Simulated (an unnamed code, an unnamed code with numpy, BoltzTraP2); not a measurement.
# ZnS: band edges, effective masses and transport, part 3 of 3

How do electrons and holes move in ZnS? Find the band edges, their curvature and the transport coefficients against doping.

unnamed code; DFT PBEsol, scalar-relativistic, plane waves, PAW.

So far, gap on the ground-state mesh (eV): 1.97 in steps 2, 3 and 5. Also hole density-of-states mass at 300 K (m_e): step 6 (transport from the interpolated bands) 2.14.

The database entry behind the starting cell differs from later determinations by our own check (about 0.1 % short), so it need not match the best structure at ambient conditions.

**7. BoltzTraP2**

A public code on the same bands checks the own sums.

This step: DFT PBEsol, scalar-relativistic, plane waves, PAW; rigid bands, constant relaxation time (BoltzTraP2 26.3.1).

Run with:

```sh
$ btp2 -vv -n 4 interpolate -m 3 -e -0.11 -E 0.11 boltztrap.boltztrap
$ btp2 -vv -n 4 integrate interpolation.bt2 300:801:250
```

Numbers of over 12 decimals in the logs are rounded to 6 here.

Log:

```text
[... loader messages cut ...]
INFO    │ successfully loaded a VASP calculation
INFO    │ Fermi energy: 0.245211
INFO    │ Number of independent second-order linear response tensors: 1
INFO    │ Nvalence (before BANDANA) = 18.0
INFO    │ BANDANA output
INFO    │ 6 0.012000 0.208969 True
INFO    │ 7 0.091180 0.208969 True
INFO    │ 8 0.107989 0.208969 True
INFO    │ 9 0.281452 0.411736 True
INFO    │ 10 0.354376 0.463511 True
INFO    │ Nvalence (after BANDANA chops off low and high lying bands) = 6.0
INFO    │ there are 328 irreducible k points in the input
INFO    │ 984 irreducible k points have been requested
INFO    │ 48 unique rotations
INFO    │ 47232 total k points in the sphere
INFO    │ 1189 irreducible k points have been generated
INFO    │ the interpolation took 0.658 s
INFO    │ about to save the results to <dir>
INFO    │ saving the results took 0.0717 s
INFO    │ successfully loaded a BT2 calculation
INFO    │ Fermi energy: 0.245211
INFO    │ sucessfully loaded interpolation.bt2
INFO    │ rebuilding the bands took 0.407 s
INFO    │ computing the DOS took 0.287 s
INFO    │ smoothing the DOS took 0.000783 s
INFO    │ Temperatures: [300. 550. 800.]
INFO    │ Fermi level from DFT: 0.245211
INFO    │ Refined Fermi level: 0.245339
INFO    │ Intrinsic chemical potential for each T: [0.2453388 0.2453388 0.2453388]
INFO    │ Chemical potentials: [0.03580968 0.03628426 0.03675885 0.03723343 0.03770802 0.0381826
INFO    │  ...
INFO    │ computing the FD moments took 0.318 s
INFO    │ trace output file: interpolation.trace
INFO    │ conductivity/seebeck output file: interpolation.condtens
INFO    │ Hall coefficient output file: interpolation.halltens
INFO    │ JSON output file: interpolation.btj
```

Elapsed: 5.7 s, on 4 threads of Arm Neoverse V1, shared host; peak memory 0.39 GiB; 6.3 s of CPU time.

Resolved: 1.6 or more steps of the interpolation mesh to the thermal or Fermi wavevector, and some 400 points in the thermal shell; interpolated between the rows of .condtens and .halltens to the stated doping; x, y and z agree. Transport, by row:

```
T (K)  doping (cm^-3, + holes)  mu - E_VBM (eV)  S x (uV/K)  sigma/tau x (1/(Ω m s))  kappa_e/tau x (W/(m K s))  R_H xyz, B along z (cm³/C)  resolved by the mesh
  300                 -1.00e21             3.14       -12.4                  6.03e19                    4.17e14                    -0.00514                   yes
  300                 -3.00e20             2.66       -13.6                  2.90e19                    1.75e14                     -0.0184                    no
  300                 -1.00e20             2.36       -22.6                  1.25e19                    7.16e13                     -0.0572                    no
  300                 -3.00e19            2.168       -81.3                  3.95e18                    2.86e13                      -0.218                    no
  300                 -1.00e19            2.064      -100.2                  1.60e18                    8.63e12                      -0.597                    no
  300                 -1.00e18            1.967      -269.8                  1.74e17                    8.55e11                       -5.76                    no
  300                  1.00e18           0.1133       601.7                  3.78e16                    1.96e11                        6.18                   yes
  300                  1.00e19           0.0528       403.5                  3.79e17                    1.98e12                       0.618                   yes
  300                  3.00e19           0.0222       309.4                  1.14e18                    6.04e12                       0.206                   yes
  300                  1.00e20          -0.0161       208.4                  3.83e18                    2.13e13                      0.0614                   yes
  300                  3.00e20          -0.0643       128.7                  1.12e19                    7.00e13                      0.0199                    no
  300                  1.00e21          -0.1583        62.2                  3.62e19                    2.51e14                     0.00563                   yes
  550                 -1.00e21            3.123       -33.2                  5.83e19                    9.05e14                    -0.00535                   yes
  550                 -3.00e20            2.655         -27                  2.68e19                    3.38e14                     -0.0199                   yes
  550                 -1.00e20            2.354       -47.4                  1.14e19                    1.43e14                     -0.0623                    no
  550                 -3.00e19            2.154        -100                  4.01e18                    4.78e13                      -0.211                    no
  550                 -1.00e19            2.045      -158.9                  1.46e18                    1.61e13                      -0.628                    no
  550                 -1.00e18            1.907        -343                  1.56e17                    1.51e12                        -6.1                    no
  550                  1.00e18           0.2526       674.7                  3.73e16                    3.67e11                        5.98                   yes
  550                  1.00e19           0.1427       476.6                  3.73e17                    3.69e12                       0.597                   yes
  550                  3.00e19           0.0891       382.5                  1.12e18                    1.11e13                       0.199                   yes
  550                  1.00e20           0.0266       280.9                  3.72e18                    3.77e13                      0.0594                   yes
  550                  3.00e20          -0.0407       192.9                  1.11e19                    1.17e14                      0.0195                   yes
  550                  1.00e21          -0.1479       110.4                  3.59e19                    4.16e14                      0.0056                   yes
  800                 -1.00e21            3.099         -53                  5.87e19                    1.47e15                    -0.00542                   yes
  800                 -3.00e20            2.647       -40.4                  2.61e19                    4.88e14                     -0.0202                   yes
  800                 -1.00e20            2.344       -71.2                  1.11e19                    2.01e14                      -0.063                    no
  800                 -3.00e19            2.135      -132.2                  3.90e18                    6.37e13                      -0.211                    no
  800                 -1.00e19            2.013      -206.1                  1.39e18                    2.15e13                      -0.632                    no
  800                 -1.00e18            1.831      -394.2                  1.45e17                    2.11e12                       -6.24                    no
  800                  1.00e18           0.4074       722.7                  3.65e16                    5.26e11                         5.8                   yes
  800                  1.00e19           0.2481       524.6                  3.65e17                    5.29e12                        0.58                   yes
  800                  3.00e19            0.171       430.3                  1.09e18                    1.59e13                       0.193                   yes
  800                  1.00e20           0.0836         328                  3.64e18                    5.35e13                      0.0577                   yes
  800                  3.00e20          -0.0047       237.4                  1.08e19                    1.64e14                       0.019                   yes
  800                  1.00e21          -0.1299       147.2                  3.53e19                    5.69e14                     0.00553                   yes
```

Where its mesh resolves the carriers it lies within 3 µV/K of the own sums, in the mean over directions.

**8. Transport again, with the gap or the interpolation changed**

A gap that is too small overstates the minority carriers when hot, so the conduction bands are shifted up rigidly.

This step: DFT PBEsol, scalar-relativistic, plane waves, PAW (unnamed code with numpy post-processing).

This step gave:

| Item | Value |
| --- | --- |
| gap used | 3.85 eV |

Mean of the diagonal. Table of Seebeck coefficient by n-type doping:

```
n-type doping (cm^-3)  300 K (μV/K)  600 K (μV/K)  900 K (μV/K)
               1.0e17          -459          -553          -610
               1.0e18          -265          -356          -412
               3.0e18             -          -265          -320
               1.0e19          -102          -172          -222
               3.0e19         -54.2          -103          -144
               1.0e20         -26.7         -54.2         -80.4
               3.0e20           -15         -30.6         -46.7
               1.0e21         -13.1             -             -
```

Mean of the diagonal. Table of Seebeck coefficient by p-type doping:

```
p-type doping (cm^-3)  300 K (μV/K)  600 K (μV/K)  900 K (μV/K)
               1.0e17           800           884           937
               1.0e18           602           686           738
               3.0e18           507           592           644
               1.0e19           404           488           540
               3.0e19           310           394           446
               1.0e20           211           292           343
               3.0e20           128           203           252
               1.0e21          64.4           118           160
```

Settings: bands on 22×22×22 points, 2036 star functions (5 a point), sums on 120×120×120; conduction bands shifted by 1.88 eV, to a gap of 3.85 eV (a typed value near the measured gaps).

For p-type 1e18 cm⁻³ at 900 K the Seebeck coefficient goes from 738 to 738 µV/K.

**9. Outcome**

* gap: 1.972 eV, direct
* valence-band maximum: Γ
* conduction-band minimum: Γ
* electron masses (mₑ): 0.162, 0.162, 0.162
* hole masses along [100], from the top branch down (mₑ): 0.685, 0.685, 0.175
* hole masses along [111], from the top branch down (mₑ): 1.48, 1.48, 0.137
* Seebeck coefficient at 300 K, n-type 1e19 cm⁻³ (x, y, z): -102, -102, -102 µV/K
* Seebeck coefficient at 300 K, p-type 1e19 cm⁻³ (x, y, z): 404, 404, 404 µV/K

In words: ZnS has a direct gap of 1.97 eV at this level, from Γ to Γ, with conductivity masses of 0.16 mₑ (from the curvature) for electrons and 0.74 mₑ (thermal average) for holes. The conduction valley is nearly isotropic. The valence top is 3-fold degenerate, so holes have several branches whose masses depend on direction. At 1e20 cm⁻³ and 300 K the power factor over τ is larger for holes, by a factor of 21; equal relaxation times are assumed, which favours heavy bands. BoltzTraP2 and the finer own interpolation differ by 1 µV/K in the median over 6 shared points, 2 at most. In a two-band k·p picture mₑ/m* = 1 + E_P/E_g, which gives a Kane energy of 10 eV: the mass scales with the gap, so a level that opens the gap makes the electrons heavier. Between 1e17 and 1e18 cm⁻³ the Seebeck coefficient of holes falls by 198 µV/K, the (k/e) ln 10 = 198 µV/K a decade of a non-degenerate gas. Semilocal functionals usually give gaps that are too small, and light masses that are too light along with them. The cell is held at the given size, where this functional leaves a pressure of -2.0 GPa; gaps, masses and elastic constants belong to that cell. Without spin–orbit coupling the valence top is threefold; the coupling would split off one band and change the heavy-hole masses.

Calculation against experiment:

```
                  quantity  measured           PBEsol
band gap (direct gap) (eV)      3.85  1.97 (-1.88 eV)
```

Measured values from arxiv:0911.5022 (2009).

**Verdict.** The band gap is off by -1.88 eV: a clear miss. Local and semilocal functionals usually give gaps below the measured ones. Zero-point and thermal motion shift the measured gap.

[Launcher and loader lines and one remark on files are left out of these logs.]

[Logs are printed without paths, hosts, clocks, repeated set-up lines and the standing remarks that a program may print on its own settings, such as how far it seeks lower states.]

[Hosts, paths, dates, database ids (printed as entryN), source tags and the programs' standing remarks are cut or masked in the printed files.]
